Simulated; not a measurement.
## CaH2O2 (Portlandite): the dielectric response by several routes

Aim: the electronic dielectric constant of CaH2O2 (Portlandite) by perturbation theory, a sum over states and the RPA step of G0W0.

Program: an electronic-structure code. Level of theory: linear response on PBEsol, plane waves, PAW. Results are calculated unless marked as measured.

## Step 1: The starting structure

Symmetry: P-3m1, No. 164, trigonal system. The conventional cell has a = 3.589 Å, b = 3.589 Å, c = 4.911 Å, α = 90.00°, β = 90.00°, γ = 120.00°. Ca has 6 O at 2.36 Å nearest. Nearest to H lie 1 O at 0.97 Å. O has 1 H at 0.97 Å and 3 Ca at 2.36 Å nearest. Farther neighbours and most contacts between anions are not listed.

Structure file:

```cif
data_structure
_symmetry_space_group_name_H-M 'P-3m1'
_symmetry_Int_Tables_number 164
_cell_length_a 3.5890
_cell_length_b 3.5890
_cell_length_c 4.9110
_cell_angle_alpha 90.000
_cell_angle_beta 90.000
_cell_angle_gamma 120.000
_cell_volume 54.78
loop_
_atom_site_label
_atom_site_type_symbol
_atom_site_symmetry_multiplicity
_atom_site_Wyckoff_symbol
_atom_site_fract_x
_atom_site_fract_y
_atom_site_fract_z
_atom_site_occupancy
Ca1 Ca 1 a 0.00000 0.00000 0.00000 1
H1 H 2 d 0.33333 0.66667 0.56975 1
O1 O 2 d 0.33333 0.66667 0.76826 1
```

Geometry: measured cell, ions relaxed with PBEsol. The runs that relaxed it are not among those shown. The default PAW set here is soft_2. Its files were made with PBE.

## Step 2: Response to a homogeneous field

The response to a uniform field gives ε∞, a yardstick for the screening that GW builds on its mesh.

This step: dielectric response by perturbation theory, PBEsol, plane waves, PAW.

The input, input.yaml:

```yaml
crystal:
  lattice:
    - [3.589, 0.0, 0.0]
    - [-1.7945, 3.1081651742, 0.0]
    - [0.0, 0.0, 4.911]
  atoms:
    - { symbol: Ca, position: [0.0, 0.0, 0.0] }
    - { symbol: H, position: [0.3333333333, 0.6666666667, 0.5697504016] }
    - { symbol: H, position: [0.6666666667, 0.3333333333, 0.4302495984] }
    - { symbol: O, position: [0.3333333333, 0.6666666667, 0.7682643583] }
    - { symbol: O, position: [0.6666666667, 0.3333333333, 0.2317356417] }
kpoints:
  mp_grid: { grid: [6, 6, 4] }
hamiltonian:
  xc: pbesol
scf:
  occupations: { method: fixed }
dielectric: {}
```

Launch:

```console
$ dft run input.yaml --threads 3 --pin off --max-ram 92160MiB --backend cuda --events-out ev --progress --plain --runs-dir out --devices 1 --max-vram 13GiB
```

Numbers of over 12 decimals in the logs are rounded to 6 here.

Output:

```text
GPUs: using 1 of 1 available (devices: 1).
Engine: dft, x86_64-unknown-linux-gnu
Pseudopotentials: kind: paw
Pseudopotential: Ca, paw, valence charge 10, recommended cutoff 420 eV (normal), Ca.paw
Pseudopotential: H, paw, valence charge 1, recommended cutoff 420 eV (normal), H.paw
Pseudopotential: O, paw, valence charge 6, recommended cutoff 420 eV (normal), O.paw
Functional definition: PBEsol
  exchange = pbesol_x
  correlation = pbesol_c
device memory: the entry about to start is reckoned to put 1.1 GiB on a device that reports 37.3 GiB free (of which the cap on the GPU budget leaves the run 13.0 GiB)
GPU FFT provider: cuFFT
GPU libraries: cuBLAS 13.8.2, cuFFT 12.4.0, cuSOLVER 12.3.4
Crystal: 5 atoms, lattice volume = 54.783 Å³
Basis set: ecut = 420 eV, 1055 PW (Γ), exchange–correlation on 48×48×72 points (8 copies of the dense FFT grid, shifted against one another)
Bands: 17, of which v1, the nominal top of the filled ones, is band 12 counted from 1 (11 counted from 0)
Symmetry: 12 space group operations
k-points: 47 of 144 (irreducible under 2 space group operations, time reversal used)
Non-local potential: Ca, projectors of the file, l = 0: 3, l = 1: 2, l = 2: 2
Non-local potential: H, projectors of the file, l = 0: 2, l = 1: 1
Non-local potential: O, projectors of the file, l = 0: 2, l = 1: 2, l = 2: 1
PAW form: soft (Blöchl's): semilocal exchange-correlation on the pseudo side does not see the compensation charge
PAW frozen core: Ca, regenerated for the run's functional, and the local potential with it (the file was generated under x = pbe(κ = 0.804, μ = 0.219515), c = pbe(β = 0.066725))
PAW frozen core: O, regenerated for the run's functional, and the local potential with it (the file was generated under x = pbe(κ = 0.804, μ = 0.219515), c = pbe(β = 0.066725))
PAW one-centre angular grid: Ca, 110 points (default); XC on 64 Gauss nodes
PAW one-centre angular grid: H, 110 points (default); XC on 64 Gauss nodes
PAW one-centre angular grid: O, 110 points (default); XC on 64 Gauss nodes
Initial density: superposition of atomic densities (neutral atoms: chi_scale 0, normalization atom), corrected by the library's trained network
Initial wavefunctions: pseudopotential atomic-orbital guess
GPU buffer pool allocated for 20736 grid points (all kernels)
GPU transforms: local potential and band sums: pruned to the plane-wave sphere, on 24×24×36
Functional: x = pbesol(κ = 0.804, μ = 0.123457), c = pbesol(β = 0.046)
SCF iter   1: F=—  HF=-2951.268026 eV  |F-HF|=—  |Δ(HF+E_count)|=         —  Δρ=1.07e-2  dr2=5.05e-2  ethr=1.77e-3  ⟨swp⟩=4.4  Hψ=3977  notcnv=0  defer=99
preconditioner: auto → none  [insulator: Δε(μ)=3.911 eV  Ē_g=16.844 eV  n_scr=8 (ndim 8)  ℏωp=23.5 eV  f_vac=0.055  ε∞_Penn≈3.0]
SCF iter   2: F=—  HF=-2951.259540 eV  |F-HF|=—  |Δ(HF+E_count)|=   8.49e-3  Δρ=6.24e-3  dr2=1.53e-2  ethr=2.11e-4  ⟨swp⟩=2.1  Hψ=1634  notcnv=0  defer=139
SCF iter   3: F=—  HF=-2951.255017 eV  |F-HF|=—  |Δ(HF+E_count)|=   4.52e-3  Δρ=1.52e-3  dr2=5.86e-4  ethr=6.38e-5  ⟨swp⟩=2.3  Hψ=1199  notcnv=0  defer=141
SCF iter   4: F=—  HF=-2951.254887 eV  |F-HF|=—  |Δ(HF+E_count)|=   1.31e-4  Δρ=1.72e-4  dr2=2.43e-5  ethr=2.44e-6  ⟨swp⟩=3.0  Hψ=1521  notcnv=0  defer=139
SCF iter   5: F=—  HF=-2951.254856 eV  |F-HF|=—  |Δ(HF+E_count)|=   3.09e-5  Δρ=8.44e-5  dr2=2.51e-6  ethr=1.01e-7  ⟨swp⟩=2.6  Hψ=1309  notcnv=0  defer=79
SCF iter   6: F=—  HF=-2951.254921 eV  |F-HF|=—  |Δ(HF+E_count)|=   6.48e-5  Δρ=2.74e-5  dr2=2.31e-7  ethr=1.05e-8  ⟨swp⟩=2.1  Hψ=1097  notcnv=0  defer=72
SCF iter   7: F=—  HF=-2951.254921 eV  |F-HF|=—  |Δ(HF+E_count)|=   2.68e-7  Δρ=3.35e-6  dr2=3.74e-9  ethr=9.63e-10  ⟨swp⟩=2.4  Hψ=1207  notcnv=0  defer=72
SCF iter   8: F=—  HF=-2951.254921 eV  |F-HF|=—  |Δ(HF+E_count)|=   1.03e-8  Δρ=8.19e-7  dr2=2.09e-10  ethr=1.56e-11  ⟨swp⟩=2.8  Hψ=1421  notcnv=0  defer=72
SCF iter   9: F=-2951.254921 eV  HF=-2951.254921 eV  |F-HF|=2.73e-12  |Δ(HF+E_count)|=  4.05e-11  Δρ=1.35e-7  dr2=5.90e-12  ethr=1.00e-12  ⟨swp⟩=9.3  Hψ=4514  notcnv=0
SCF 1 converged in 9 iterations: F = -2951.254921 eV  dr2 = 5.90e-12
  greatest PAW one-centre occupation: 0.996 electrons in one spin orbital (limit 2), on the Ca atom at site 0 (counted from 0), in its partial waves of l = 0
the response reads at least the filled bands of the reference SCF and the lowest empty band at each k-point, and that SCF's band table does not vouch for those bands. The notice of the band table in this run's record says why
device memory: the entry about to start is reckoned to put 0.1 GiB on a device that reports 36.3 GiB free (of which the cap on the GPU budget leaves the run 13.0 GiB)
device memory: the entry about to start is reckoned to put 0.8 GiB on a device that reports 36.3 GiB free (of which the cap on the GPU budget leaves the run 13.0 GiB)
DFPT response loops at Γ: preconditioner auto → none (the input reference at scf.mixing.eps_inf says where Resta's filter doesn't serve); β = 0.50; Broyden in place of MSR1
── the response to a field inside a basis, on 6×6×4 k-points: an SCF that follows is theirs, and a resumed run solves both again ──
device memory: the entry about to start is reckoned to put 0.2 GiB on a device that reports 40.5 GiB free (of which the cap on the GPU budget leaves the run 13.0 GiB)
GPU FFT provider: cuFFT
GPU libraries: cuBLAS 13.8.2, cuFFT 12.4.0, cuSOLVER 12.3.4
Bands: 13, of which v1, the nominal top of the filled ones, is band 12 counted from 1 (11 counted from 0)
k-points: 42 of 144 (irreducible under 4 space group operations)
Initial density: handed on by an earlier stage of this run
Initial wavefunctions: pseudopotential atomic-orbital guess (no wavefunctions were taken with the density)
GPU buffer pool allocated for 20736 grid points (all kernels)
GPU transforms: band sums: pruned to the plane-wave sphere, on 24×24×36
Eigensolver: Dense (42 Hₖ)
SCF iter   1: F=—  HF=-2951.261772 eV  |F-HF|=—  |Δ(HF+E_count)|=         —  Δρ=6.79e-4  dr2=3.82e-5  ethr=1.00e-1
preconditioner: auto → none  [insulator: Δε(μ)=4.419 eV  Ē_g=15.317 eV  n_scr=8 (ndim 8)  ℏωp=23.5 eV  f_vac=0.048  ε∞_Penn≈3.4]
SCF iter   2: F=—  HF=-2951.261785 eV  |F-HF|=—  |Δ(HF+E_count)|=   1.31e-5  Δρ=3.14e-4  dr2=1.43e-5  ethr=1.59e-7
SCF iter   3: F=—  HF=-2951.261790 eV  |F-HF|=—  |Δ(HF+E_count)|=   5.10e-6  Δρ=1.58e-4  dr2=4.18e-6  ethr=5.96e-8
SCF iter   4: F=-2951.261791 eV  HF=-2951.261791 eV  |F-HF|=1.25e-8  |Δ(HF+E_count)|=   2.94e-7  Δρ=1.28e-5  dr2=2.79e-8  ethr=1.74e-8
SCF 1 converged in 4 iterations: F = -2951.261791 eV  dr2 = 2.79e-8
device memory: the entry about to start is reckoned to put 0.1 GiB on a device that reports 40.5 GiB free (of which the cap on the GPU budget leaves the run 13.0 GiB)
device memory: the entry about to start is reckoned to put 1.2 GiB on a device that reports 40.5 GiB free (of which the cap on the GPU budget leaves the run 12.9 GiB)
DFPT response loops at Γ: mixed as the last ones told, above
SCF converged after 9 iterations
Free energy (F): -2951.254921 eV
Harris-Foulkes:  -2951.254921 eV  (|F-HF|=2.73e-12)
Internal energy: -2951.254921 eV  (E = F + TS)
E sigma→0 (E₀):  -2951.254921 eV
Fermi energy:    2.783482 eV
--- Per-component energies (eV) ---
  E_band       = -206.912673
  E_kinetic    = 656.617102
  E_local      = -1672.109464  (includes V_loc(G=0)·N_el)
  E_nonlocal   = 164.699267
  E_hartree    = 581.474403
  E_xc         = -299.640973
  E_vxc        = -380.804426  (∫ρ·V_xc dr)
  E_paw        = -1143.166106  (= ΣΔE_a)
  E_vpaw       = -138.266451  (= ΣTr[D̂ρ^β])
  E_aug_tail   = 0.002513  (compensation charges beyond the density's cutoff)
  E_ewald      = -1239.321034
  E_core_change = 0.189370  (= ΣΔE_core)
  E_smearing   = -0.000000  (= −TS)
  E_closure    = 0.000000  (closes the sum)
  Σ components = -2951.254921   (vs F -2951.254921, Δ=0.00e0)
--- Band table (eV; the first three rows and the last of 47) ---
  k-point 0: bands = [... 8 lower, 1.6393, 1.6393, 2.7835, 2.7835, 6.8109, 10.3418, 10.7348, 10.7348, ... 1 higher]
  k-point 1: bands = [... 8 lower, 1.7048, 1.7048, 2.6948, 2.6948, 7.4546, 10.1414, 10.6531, 10.6531, ... 1 higher]
  k-point 2: bands = [... 8 lower, 1.7840, 1.7840, 2.5929, 2.5929, 8.3416, 9.9332, 10.5745, 10.5745, ... 1 higher]
  k-point 46: bands = [... 8 lower, 1.2597, 1.7383, 1.8751, 2.3742, 9.6152, 9.9318, 10.1144, 11.6844, ... 1 higher]
--- Dielectric response (ions clamped): 3 representative field directions + reference, inside a basis on a mesh of 144 k-points (Σ response iterations 18) ---
  ε∞ (high-frequency dielectric tensor):
        2.801503     0.000000     0.000000
        0.000000     2.801503    -0.000000
        0.000000    -0.000000     2.581922
  Born effective charges Z* (e; rows j = field, columns β = displacement):
    site 0:
         2.41156    0.00000    0.00000
         0.00000    2.41156   -0.00000
         0.00000   -0.00000    2.01552
    site 1:
         0.39500   -0.00000    0.00000
         0.00000    0.39500   -0.00000
         0.00000    0.00000    0.30199
    site 2:
         0.39500   -0.00000    0.00000
         0.00000    0.39500   -0.00000
         0.00000    0.00000    0.30199
    site 3:
        -1.60078   -0.00000   -0.00000
        -0.00000   -1.60078    0.00000
        -0.00000    0.00000   -1.30975
    site 4:
        -1.60078    0.00000   -0.00000
        -0.00000   -1.60078    0.00000
        -0.00000    0.00000   -1.30975
  Z* charge neutrality: 1.248e-3 e pre-enforcement
  solved inside a basis spanned on kpoints, on 6×6×4 k-points, its susceptibility summed on 10×10×6: ε∞ is read to err by 6.1e-3, Z* by 1.1e-2 e (field_mesh: kpoints solves on kpoints); Z* is corrected for what the basis lacks
```

Run time: 19 s. Hardware: 1 × NVIDIA H100 80GB HBM3 (shared by 6 runs) with 3 threads of AMD EPYC 7R13 (Zen 3), shared host; peak memory 1.2 GiB.

Reading the cycles: dr2 is the Hartree energy of the density residual (eV), the measure of convergence; HF is the Harris–Foulkes estimate of the energy, which meets the free energy F at convergence.

Numbers from this step:

```
stated error of ε∞ : 0.0061
```

One over ε∞ averages 0.37, above the quarter of exact exchange in PBE0, which should therefore fall short.

High-frequency dielectric tensor:

```
2.80 0.00 0.00
0.00 2.80 0.00
0.00 0.00 2.58
```

Born effective charge (e), principal values of the symmetric part by kind of site:

| atom | atoms with these values | low | middle | high | mean |
| --- | --- | --- | --- | --- | --- |
| Ca1 | 1 | 2.02 | 2.41 | 2.41 | 2.28 |
| H2 | 2 | 0.30 | 0.40 | 0.40 | 0.36 |
| O4 | 2 | -1.60 | -1.60 | -1.31 | -1.50 |

In full for O4:

```
-1.60  0.00  0.00
 0.00 -1.60  0.00
 0.00  0.00 -1.31
```

## Step 3: Independent-particle spectrum

The independent-particle spectrum shows where the oscillator strength lies, before excitons and local fields.

This step: independent-particle optics on PBEsol, plane waves, PAW.

Changes to input.yaml since step 2:

```diff
@@ -12,3 +12,3 @@
 kpoints:
-  mp_grid: { grid: [6, 6, 4] }
+  mp_grid: { grid: [12, 12, 6] }
 hamiltonian:
@@ -17,2 +17,4 @@
   occupations: { method: fixed }
-dielectric: {}
+  n_extra_bands: 37
+output:
+  optics: { e_range: [0, 25], de: 0.1, sigma: 0.2 }
```

Output:

```text
[...]
GPUs: using 1 of 1 available (devices: 1).
[...]
GPU FFT provider: cuFFT
GPU libraries: cuBLAS 13.8.2, cuFFT 12.4.0, cuSOLVER 12.3.4
Crystal: 5 atoms, lattice volume = 54.783 Å³
Basis set: ecut = 420 eV, 1055 PW (Γ)
Bands: 49, of which v1, the nominal top of the filled ones, is band 12 counted from 1 (11 counted from 0)
Symmetry: 12 space group operations
[...]
k-points: 100 of 864
[...]
GPU buffer pool allocated for 20736 grid points (all kernels)
[...]
SCF iter   1: F=—  HF=-2951.268670 eV  |F-HF|=—  |Δ(HF+E_count)|=         —  Δρ=9.88e-3  dr2=4.17e-2  ethr=1.77e-3  ⟨swp⟩=4.2  Hψ=18624  notcnv=0  defer=3074
[...]
SCF iter   9: F=-2951.255211 eV  HF=-2951.255211 eV  |F-HF|=0.00e0  |Δ(HF+E_count)|=  2.18e-11  Δρ=5.97e-8  dr2=2.10e-12  ethr=1.00e-12  ⟨swp⟩=13.1  Hψ=36230  notcnv=0
SCF 1 converged in 9 iterations: F = -2951.255211 eV  dr2 = 2.10e-12
[...]
Optics k sum: 0 of 100 k-points
Optics k sum: 5 of 100 k-points
[...]
Optics k sum: 100 of 100 k-points
[...]
SCF converged after 9 iterations
Free energy (F): -2951.255211 eV
[...]
Internal energy: -2951.255211 eV  (E = F + TS)
E sigma→0 (E₀):  -2951.255211 eV
Fermi energy:    2.783448 eV
[...]
--- Band table (eV; the first three rows and the last of 100) ---
  k-point 0: bands = [... 8 lower, 1.6393, 1.6393, 2.7834, 2.7834, 6.8109, 10.3418, 10.7348, 10.7348, ... 33 higher]
  k-point 1: bands = [... 8 lower, 1.6705, 1.6705, 2.7402, 2.7402, 7.1170, 10.2223, 10.6936, 10.6936, ... 33 higher]
  k-point 2: bands = [... 8 lower, 1.7420, 1.7420, 2.6458, 2.6458, 7.8448, 10.0623, 10.6135, 10.6135, ... 33 higher]
  k-point 99: bands = [... 8 lower, 1.6988, 1.6988, 1.7462, 1.9543, 10.6820, 10.6820, 10.9977, 11.6981, ... 33 higher]
```

It took 53 s on 1 × NVIDIA H100 80GB HBM3 (shared by 6 runs) with 3 threads; peak memory 1.6 GiB; 2.5 min of CPU time.

This step gave:

* ε∞ without local fields (xx, yy, zz): 2.889, 2.889, 2.785
* electrons in the f-sum (xx, yy, zz): 16.16, 16.16, 17.16
* bands in the explicit sum (the static value is completed to all bands): 49

The sum gives ε∞ = 2.89 and 2.78 without local fields.

(Continued in part 2 of 2.)

[Paths, hosts, dates, memory and timing lines, banners, echoed tables and standing remarks are left out of the program output.]

[Logs are printed without paths, hosts, clocks, repeated set-up lines and the standing remarks that a program may print on its own settings, such as how far it seeks lower states.]

[Runs of the session that timed out or met a known fault of the program may be left out.]

[Cells called generated may have been cut or substituted from an entry of the Crystallography Open Database or the Materials Project.]

[Hosts, paths, dates, database ids (printed as entryN), source tags and the programs' standing remarks are cut or masked in the printed files.]
